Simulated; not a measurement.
```xyz
3
Lattice="2.413 0.000 -2.413 -2.413 2.413 0.000 3.288 3.288 3.288" Properties=species:S:1:pos:R:3 pbc="T T T" subject="A low-energy model for TiS2 (P-3m1): bands, U and J" method="DFT, LDA, plane waves, PAW (and 1 further level or step)" program="unnamed code" settings_of_one_run="cutoff 420 eV, 12×12×4 k-mesh, smearing width 0.08 eV, default PAW, coordination {"Ti": "octahedral"}, magnetic state non-magnetic by constraint" cost="3 runs, 25 min in all on 8 threads of Arm Neoverse V1, shared host (the runs of this entry)" notes="The database entry behind the starting cell is an old determination (1949). The cell and positions come from the Crystallography Open Database and are kept as given unless a step says otherwise. The bands cross the Fermi level under this constraint, which need not be the crystal’s state: magnetic order, correlation or a lattice distortion may open a gap." ti_t2g_anion_p="U 4.45 eV, U′ 3.52 eV, J 0.46 eV, bare V 16.0 eV" ti_d_anion_p="U 8.72 eV, U′ 7.75 eV, J 0.47 eV, bare V 16.9 eV" method="constrained RPA on non-magnetic LDA, 6×6×4 mesh, static; search for lower states off"
Ti    0.000    0.000    0.000
S     0.018    2.430    0.018
S     3.270    3.270    0.858
```

[Paths, hosts, dates, memory and timing lines, banners, echoed tables and standing remarks are left out of the program output.]

[Logs are printed without paths, hosts, clocks, repeated set-up lines and the standing remarks that a program may print on its own settings, such as how far it seeks lower states.]

[Runs of the session that timed out or met a known fault of the program may be left out.]

[Hosts, paths, dates, database ids (printed as entryN), source tags and the programs' standing remarks are cut or masked in the printed files.]
